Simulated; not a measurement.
All by the program, LDA, independent particles, without spin-orbit coupling, without spin polarisation; meshes and broadenings differ.

Question: Order these by Drude plasma energy along the first axis, lowest first.
A. CoSi2 (Fm-3m), 12.8 Å³ an atom
B. Co2Si (Pnma), 10.9 Å³ an atom
C. SiRh (P2_13), 12.9 Å³ an atom
D. SiNi (Pnma), 12.1 Å³ an atom

Answer: C (1.54 eV), B (2.15 eV), D (5.79 eV), A (6.37 eV).

For reference: CoSi2, a metal, with a Drude term, main peak of the conductivity above 1 eV at 5.35 eV; Co2Si, a metal, with a Drude term, main peak of the conductivity above 1 eV at 6.28 eV; SiNi, a metal, with a Drude term, main peak of the conductivity above 1 eV at 4.88 eV; SiRh, a metal, with a Drude term, main peak of the conductivity above 1 eV at 7.11 eV.

Wall times in the study that this comes from, which may hold more runs than are used here (cutoff 420 eV), on shared hosts:

| run | level | formula | atoms | k-mesh | dense mesh | hardware | wall time |
| --- | --- | --- | --- | --- | --- | --- | --- |
| SCF and bands | PBE | CoSi2 | 3 | 7×7×7 | – | 4 threads of Intel Xeon Platinum 8375C at 2.90GHz (Ice Lake) | 1.8 s |
| SCF and optical response | LDA | CoSi2 | 3 | 10×10×10 | 12×12×12 | 4 threads of Intel Xeon Platinum 8375C at 2.90GHz (Ice Lake) | 13 s |
| SCF and bands | PBE | Co2Si | 12 | 5×6×3 | – | 4 threads of Arm Neoverse N1 | 21 s |
| SCF and optical response | LDA | Co2Si | 12 | 5×6×3 | 4×6×4 | 4 threads of Arm Neoverse N1 | 22 min |
| SCF and bands | PBE | SiNi | 8 | 5×7×4 | – | 4 threads of Arm Neoverse V1 | 7.7 s |
| SCF and optical response | LDA | SiNi | 8 | 5×7×4 | 4×6×4 | 4 threads of Arm Neoverse V1 | 3.5 min |
| SCF and bands | PBEsol | SiRh | 8 | 5×5×5 | – | 8 threads of Arm Neoverse V2 | 3.7 s |
| SCF and optical response | LDA | SiRh | 8 | 6×6×6 | 8×8×8 | 8 threads of Arm Neoverse V2 | 2.1 min |
